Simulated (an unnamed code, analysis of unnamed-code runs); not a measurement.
# Where V_H puts its levels in the gap of AlH3 (R-3c)

Wanted: the transition levels of a vacancy in AlH3 (R-3c), from a cell of 64 host atoms with 1 H taken out.

Main program and level: unnamed code; place-levels on r2SCAN runs: charge-transition levels and formation energies with image-charge correction and potential alignment at the atomic sites; PAW set soft_1.

## Step 1: Starting point

The cell holds 63 atoms: 16 Al and 47 H. Cell: a = 9.361 Å, b = 9.361 Å, c = 9.361 Å, α = 56.5°, β = 56.5°, γ = 56.5°. It derives from AlH3 (space group R-3c). Nearest the centre at fractional (0.375, 0.561, 0.689): Al25 at 1.71 Å, Al57 at 1.71 Å, H30 at 2.41 Å, H13 at 2.41 Å, H28 at 2.41 Å, H23 at 2.41 Å, H31 at 2.42 Å, H42 at 2.42 Å.

The host's dielectric constants go in as inputs: (5.03, 5.03, 5.22) for the electrons alone, (11.55, 11.55, 14.49) with the ions, computed on the host (DFPT, PBEsol, on the LDA cell), and a cell off the functional's own equilibrium shifts the ionic part.

The cell's shortest repeat is 8.9 Å.

## Step 2: Charge states

Levels follow from differences of total energies between charge states, each relaxed by itself.

Each atom starts 0.05 Å or so off its site in a random direction: a symmetric start keeps its symmetry, and would miss off-centre moves and Jahn–Teller distortions. Forces are taken at the zone centre alone. The cell holds 1 electron fewer than the neutral one, with a uniform background that keeps it neutral on the whole.

The sampling was tested on the host first: at the k-points planned (1x1x1 Gamma-centred) its energy lies 0.024 eV an atom from the dense-mesh value, so the final energies take a denser sampling.

One of the inputs; charge, spin and start change from state to state.

The input, qp1.relax_smeared/input.yaml:

```yaml
crystal:
  lattice:
    - [4.43078852, 2.55811698, 7.83939977]
    - [-4.43078852, 2.55811698, 7.83939977]
    - [0.0, -5.11623385, 7.8393998]
  atoms:
    - { symbol: Al, position: [0.25, 0.25, 0.25] }
    - { symbol: Al, position: [0.0, 0.0, 0.0] }
    - { symbol: H, position: [0.18873475, 0.375, 0.06126525] }
[... 5 atom lines left out ...]
    - { symbol: Al, position: [0.25, 0.25, 0.75] }
[... 3 atom lines left out ...]
    - { symbol: H, position: [0.43873475, 0.31126525, 0.625] }
    - { symbol: H, position: [0.125, 0.43873475, 0.81126525] }
[... 3 atom lines left out ...]
    - { symbol: Al, position: [0.0, 0.5, 0.0] }
[... 4 atom lines left out ...]
    - { symbol: H, position: [0.31126525, 0.625, 0.43873475] }
[... 1 atom line left out ...]
    - { symbol: Al, position: [0.25, 0.75, 0.75] }
[... 1 atom line left out ...]
    - { symbol: H, position: [0.18873475, 0.875, 0.56126525] }
    - { symbol: H, position: [0.43873475, 0.81126525, 0.625] }
    - { symbol: H, position: [0.125, 0.93873475, 0.81126525] }
    - { symbol: H, position: [0.31126525, 0.625, 0.93873475] }
    - { symbol: H, position: [0.06126525, 0.68873475, 0.875] }
[... 5 atom lines left out ...]
    - { symbol: H, position: [0.625, 0.43873475, 0.31126525] }
[... 2 atom lines left out ...]
    - { symbol: Al, position: [0.75, 0.25, 0.75] }
[... 1 atom line left out ...]
    - { symbol: H, position: [0.68873475, 0.375, 0.56126525] }
[... 2 atom lines left out ...]
    - { symbol: H, position: [0.625, 0.43873475, 0.81126525] }
[... 1 atom line left out ...]
    - { symbol: H, position: [0.56126525, 0.18873475, 0.875] }
[... 1 atom line left out ...]
    - { symbol: Al, position: [0.5, 0.5, 0.0] }
[... 5 atom lines left out ...]
    - { symbol: H, position: [0.56126525, 0.68873475, 0.375] }
[... 1 atom line left out ...]
    - { symbol: Al, position: [0.5, 0.5, 0.5] }
[... 5 atom lines left out ...]
    - { symbol: H, position: [0.56126525, 0.68873475, 0.875] }
  host:
    repeats: [2, 2, 2]
    atoms:
      - { symbol: Al, position: [0.5, 0.5, 0.5] }
      - { symbol: Al, position: [0.0, 0.0, 0.0] }
      # ... 6 more atoms of the perfect host
total_charge: 1
basis:
  ecutwfc: 500
  xc_grid: 2
hamiltonian:
  xc: r2scan
  pseudopotentials: { kind: paw, paw: { folder: soft_1 } }
kpoints:
  mp_grid: { grid: [1, 1, 1] }
scf:
  occupations: { method: fermi_dirac, width: 0.01 }
  max_iter: 60
output:
  forces: true
  charged_corrections:
    epsilon: [5.03, 5.03, 5.22]
    static_epsilon: [11.55, 11.55, 14.49]
    defect_position: [0.375, 0.561265, 0.688735]
relax:
  f_tol: 0.01
  max_steps: 80
  random_displacement: { amplitude: 0.05, seed: 8960 }
checkpoint:
  write: "../qp1.relax_smeared.run"
  compress: false
  write_wavefunctions: true
  write_every: 100000
```

Run with:

```bash
dft run input.yaml --threads 4 --pin off --max-ram 7536MiB --backend cpu --events-out ev --progress --plain --runs-dir out
```

Defect states can disperse in a cell of this size, so the energy is taken again at a 2×2×2 shifted mesh, on the relaxed structure.

The run of this state that the levels use, under r2SCAN:

The input, qp1.point/input.yaml:

```yaml
crystal:
  checkpoint: "../qp1.relax_smeared.run"
  host: checkpoint
total_charge: 1
basis:
  ecutwfc: 500
  xc_grid: 2
hamiltonian:
  xc: r2scan
  pseudopotentials: { kind: paw, paw: { folder: soft_1 } }
kpoints:
  mp_grid: { grid: [2, 2, 2], shift: [0.5, 0.5, 0.5] }
scf:
  occupations: { method: fermi_dirac, width: 0.01 }
  max_iter: 60
output:
  forces: true
  eigenvalues: true
  charged_corrections:
    epsilon: [5.03, 5.03, 5.22]
    static_epsilon: [11.55, 11.55, 14.49]
    defect_position: [0.375, 0.561265, 0.688735]
  eigenstates: { localisation: true }
  populations: true
  band_densities: [{ bands: [v1, v1] }, { bands: [c1, c1] }]
  write_density: true
  write_potential: true
  volumetric_format: npy
  elf: true
checkpoint:
  read: "../qp1.relax_smeared.run"
  write: "../qp1.point.run"
  compress: false
  write_wavefunctions: false
  write_every: 100000
```

Relaxations under r2SCAN at the zone centre alone; times on 4 threads of Arm Neoverse V1, shared host:

| charge | moment (μB) | occupations | outcome | steps | largest displacement against the far atoms (Å) | time |
| --- | --- | --- | --- | --- | --- | --- |
| 0 | 1 | fermi-dirac | converged | 5 | 0.08 | 57 s |
| +1 | 0 | fermi-dirac | converged | 6 | 0.33 | 25 s |

Single points under r2SCAN at a 2×2×2 shifted mesh; times on 4 threads of Arm Neoverse V1, shared host:

| charge | moment (μB) | occupations | outcome | time |
| --- | --- | --- | --- | --- |
| 0 | 1 | fermi-dirac | converged | 76 s |
| +1 | 0 | fermi-dirac | converged | 24 s |

Distances (Å) from the ideal centre to the nearest atoms after relaxation with r2SCAN:

| charge | moment (μB) | 1. | 2. | 3. | 4. | 5. | 6. |
| --- | --- | --- | --- | --- | --- | --- | --- |
| 0 | 1 | Al 1.66 | Al 1.66 | H 2.35 | H 2.35 | H 2.38 | H 2.39 |
| +1 | 0 | Al 2.03 | Al 2.03 | H 2.30 | H 2.31 | H 2.34 | H 2.34 |

## Step 3: Levels against the band edges, r2SCAN

A charged cell interacts with its images and the background, and its potential has another zero than the host's. place-levels removes the first by a point-charge model, screened by the static dielectric constant since the ions have relaxed around the charge, and the second by comparing potentials at atoms far from the defect.

The host is a run of the defect-free crystal in the same cutoffs, grids and k-points, so that basis and sampling errors cancel in part in the differences. The host is run in a cell of 8 atoms on a matching mesh. Its band edges are searched through the zone by a band path, so the gap is smaller than, or equal to, that on the mesh. Chemical potentials are energies per atom of H (H2 molecule), run with the same functional and cutoff.

The input, levels.point.yaml:

```yaml
host:
  run: host.point.run
states: [q0_M1.point.run, qp1.point.run]
geometry_from:
  q0_M1.point.run: q0_M1.relax_smeared.run
  qp1.point.run: qp1.relax_smeared.run
  host.point.run: host.relax.run
chemical_potentials:
  H:
    energy: -15.945394
    dataset: "<sha256 of the dataset>"
epsilon: [5.03, 5.03, 5.22]
static_epsilon: [11.55, 11.55, 14.49]
vertical:
  - { from: qp1.point.run, to: qp1.point_neutral.run }
```

Run with:

```bash
dft place-levels levels.point.yaml -- --threads 4 --pin off --max-ram 7536MiB
```

Numbers of over 12 decimals in the logs are rounded to 6 here.

The log of the run:

```text
[... repeated set-up lines and file paths are left out, and long positions are rounded to six places ...]
(+1/0) 2.802 eV above the valence edge, 0.244 eV under the conduction edge
formation energy of charge +1: -1.405 eV with the Fermi level at the valence edge
formation energy of charge 0: +1.396 eV with the Fermi level at the valence edge
vertical +1 to 0: no energy, since no alignment is typed
  the change from vertical[0].from (qp1.point.run) to vertical[0].to (qp1.point_neutral.run): by its potential at epsilon [5.03, 5.03, 5.22] it stands at 0.375 0.611 0.639, with an rms radius of about 2.2 Å (1.2 1.3 1.3 Å across the planes of the cell's [...]
  edges by r2scan, gap 3.045 eV; the host is sampled to repeats of 17.72 Å
  the defect's cells are sampled to repeats of 17.72 Å, like sampling
  charge +1: -9402.6937 eV with its correction of +0.154 eV, at epsilon [11.55, 11.55, 14.49], aligned at sites: -0.0519 eV, mean over 4 atomic sites at or beyond 4.43 Å from the defect at [0.3750, 0.5613, 0.6887], with +0.000000 for the charge's moments and [...]
  charge 0: +0.000 eV for its dipole among its images, +0.000 omitted
  of states[1] (qp1.point.run): it parts from the run at its places by a charge that spreads by about 1.3 Å along one vector (1.3 Å or more is wide), by its potential at epsilon [5.03, 5.03, 5.22], taken for that of held ions (one typed too small widens it), [...]
  of states[0] (q0_M1.point.run): its alignment with the host at atomic sites is doubtful: the cell is too small to show whether the defect's potential has decayed: take a larger one; stability_check_not_made
  of vertical[0].from (qp1.point.run): it parts from the run at its places by a charge that spreads by about 1.3 Å along one vector (1.3 Å or more is wide), by its potential at epsilon [5.03, 5.03, 5.22], taken for that of held ions (one typed too small [...]
  of vertical[0].to (qp1.point_neutral.run): its moments are held at its close (magnetization.spin_locking), by a field of 0.062 eV a Bohr magneton, and its energy and levels are of the state that this holds: a run that lets them go can end lower; [...]
```

It took 0.22 s on 4 threads of Arm Neoverse V1, shared host.

Levels between the charges placed, in eV above the valence top:

|  | gap (eV) | (+1/0) |
| --- | --- | --- |
| r2SCAN | 3.05 | 2.80 |

Corrections by state:

| charge | moment (μB) | image terms and alignment (eV) | band filling (eV) | ε used | over the lowest of its charge, as the program ranks them, band filling apart (eV) |
| --- | --- | --- | --- | --- | --- |
| +1 | 0.0 | 0.154 | - | principal values (11.55, 11.55, 14.49) | 0.000 |
| 0 | 1.0 | 0.000 | - | - | 0.000 |

The charged structures listed were also run neutral, and place-levels reads from each pair, by the potential or the spins, how wide the charge is by which they differ; that can be the carrier of either run.

| charge | rms radius (Å) | spread where it is widest against the cell (Å) | wide from (Å) | reading |
| --- | --- | --- | --- | --- |
| +1 | 2.2 | 1.28 | 1.26 | wide |

The neutral runs of these pairs need not share the spin of the lowest neutral state, and very wide values only mean spread over the cell.

From the program's caveats on the states, each cut to its opening words:

- charge +1: it parts from the run at its places by a charge that spreads by about 1.3 Å along one vector (1.3 Å or more is wide), by its potential at epsilon [5.03, 5.03, [...]
- charge +1, 0 (1 μB): its alignment with the host at atomic sites is doubtful: the cell is too small to show whether the defect's potential has decayed: take a larger one
- charge +1: its alignment with the host at atomic sites is doubtful: the bonds of the host's hydrogens, which are not read, differ in the charged cell from the host's by [...]
- charge 0 (1 μB): flagged: stability check not made

The host's formation energy from the elements is -0.067 eV per atom; it sets how far the chemical potentials can move.

Limit set by the element alone; other compounds of these elements are not counted. Chemical potentials from the elements' reference states: Al 0.00 eV, H -0.09 eV. Formation energy by charge state (Al-rich; gap 3.05 eV):

| charge | at valence top (eV) | at conduction bottom (eV) | correction included (eV) |
| --- | --- | --- | --- |
| +1 | -1.50 | 1.55 | 0.15 |
| 0 | 1.31 | 1.31 | 0.00 |

(Fermi level (eV), lowest formation energy (eV)): (0.00, -1.50), (0.28, -1.22), (0.55, -0.94), (0.83, -0.67), (1.11, -0.39), (1.38, -0.11), (1.66, 0.17), (1.94, 0.44), (2.22, 0.72), (2.49, 1.00), (2.77, 1.27), (3.05, 1.31)

Limit set by the element alone; other compounds of these elements are not counted. Chemical potentials from the elements' reference states: H 0.00 eV, Al -0.27 eV. Formation energies (H-rich), with the Fermi level at the valence top and at the conduction bottom (gap 3.05 eV):

| charge | at valence top (eV) | at conduction bottom (eV) | correction included (eV) |
| --- | --- | --- | --- |
| +1 | -1.41 | 1.64 | 0.15 |
| 0 | 1.40 | 1.40 | 0.00 |

```
Fermi level (eV)  lowest formation energy (eV)
            0.00                         -1.41
            0.28                         -1.13
            0.55                         -0.85
            0.83                         -0.58
            1.11                         -0.30
            1.38                         -0.02
            1.66                          0.26
            1.94                          0.53
            2.22                          0.81
            2.49                          1.09
            2.77                          1.36
            3.05                          1.40
```

## Step 4: The same at the relaxations' own k-points

The relaxations' own energies give the levels at their sampling, for comparison.

The input, levels.relax_mesh.yaml:

```yaml
host:
  run: host.relax.run
states: [q0_M1.relax_smeared.run, qp1.relax_smeared.run]
chemical_potentials:
  H:
    energy: -15.945394
    dataset: "<sha256 of the dataset>"
```

Run with:

```bash
dft place-levels levels.relax_mesh.yaml -- --threads 4 --pin off --max-ram 7536MiB
```

The log of the run:

```text
(+1/0) 2.866 eV above the valence edge, 0.160 eV under the conduction edge
formation energy of charge +1: -1.395 eV with the Fermi level at the valence edge
formation energy of charge 0: +1.471 eV with the Fermi level at the valence edge
  edges by r2scan, gap 3.026 eV; the host is sampled to repeats of 8.86 Å
[... the lines on each state left out ...]
```

It took 0.09 s on 4 threads.

Levels between neighbouring charges, in eV above the valence top:

|  | gap (eV) | (+1/0) |
| --- | --- | --- |
| the zone centre alone | 3.03 | 2.87 |
| a 2×2×2 shifted mesh | 3.05 | 2.80 |

Going from the zone centre alone to a 2×2×2 shifted mesh moves the levels that carry no band-filling term by up to 0.06 eV and formation energies against the elements by up to 0.07 eV.

## Step 5: Outcome

```json
{"gap of the host": "3.05 eV (r2SCAN)", "level (plus 1/0)": "2.80 eV above the valence top", "lowest of the charges placed, just above the valence top (0.02 eV)": "+1", "lowest of the charges placed, just below the conduction bottom (0.02 eV)": "0", "lowest formation energy at mid-gap of the charges run, Al-rich": "0.03 eV", "lowest formation energy at mid-gap of the charges run, H-rich": "0.12 eV"}
```

In words: Of the charges placed (0 and +1), the lowest changes at 2.80 eV (+1/0) above the valence top, in a gap of 3.05 eV. Charges above +1 and below 0 were not placed, so these runs say nothing of levels that involve them. States placed: +1 at 0 μB; 0 at 1 μB. Other spin states or structures, where not listed, weren't placed. Going from the zone centre alone to a 2×2×2 shifted mesh moves the levels that carry no band-filling term by up to 0.06 eV and formation energies against the elements by up to 0.07 eV. The program doubts the alignment of potentials for at least one state, a sign that the cell is small. Keep in mind: the images are only 8.9 Å apart; r2SCAN makes the gap too small and tends to spread out bound carriers.

[Logs are printed without paths, hosts, clocks, repeated set-up lines and the standing remarks that a program may print on its own settings, such as how far it seeks lower states.]

[Hosts, paths, dates, database ids (printed as entryN), source tags and the programs' standing remarks are cut or masked in the printed files.]

[Where a table of states has a column of steps, it counts the stored structures, which are thinned; the runs took as many ionic steps or more.]

[A defect's name tells the site on which it was built; relaxed atoms can leave that site.]

[For some hosts the program warned that the k-mesh of the response run may be too coarse for force constants and the static dielectric constant; such warnings are not shown here.]
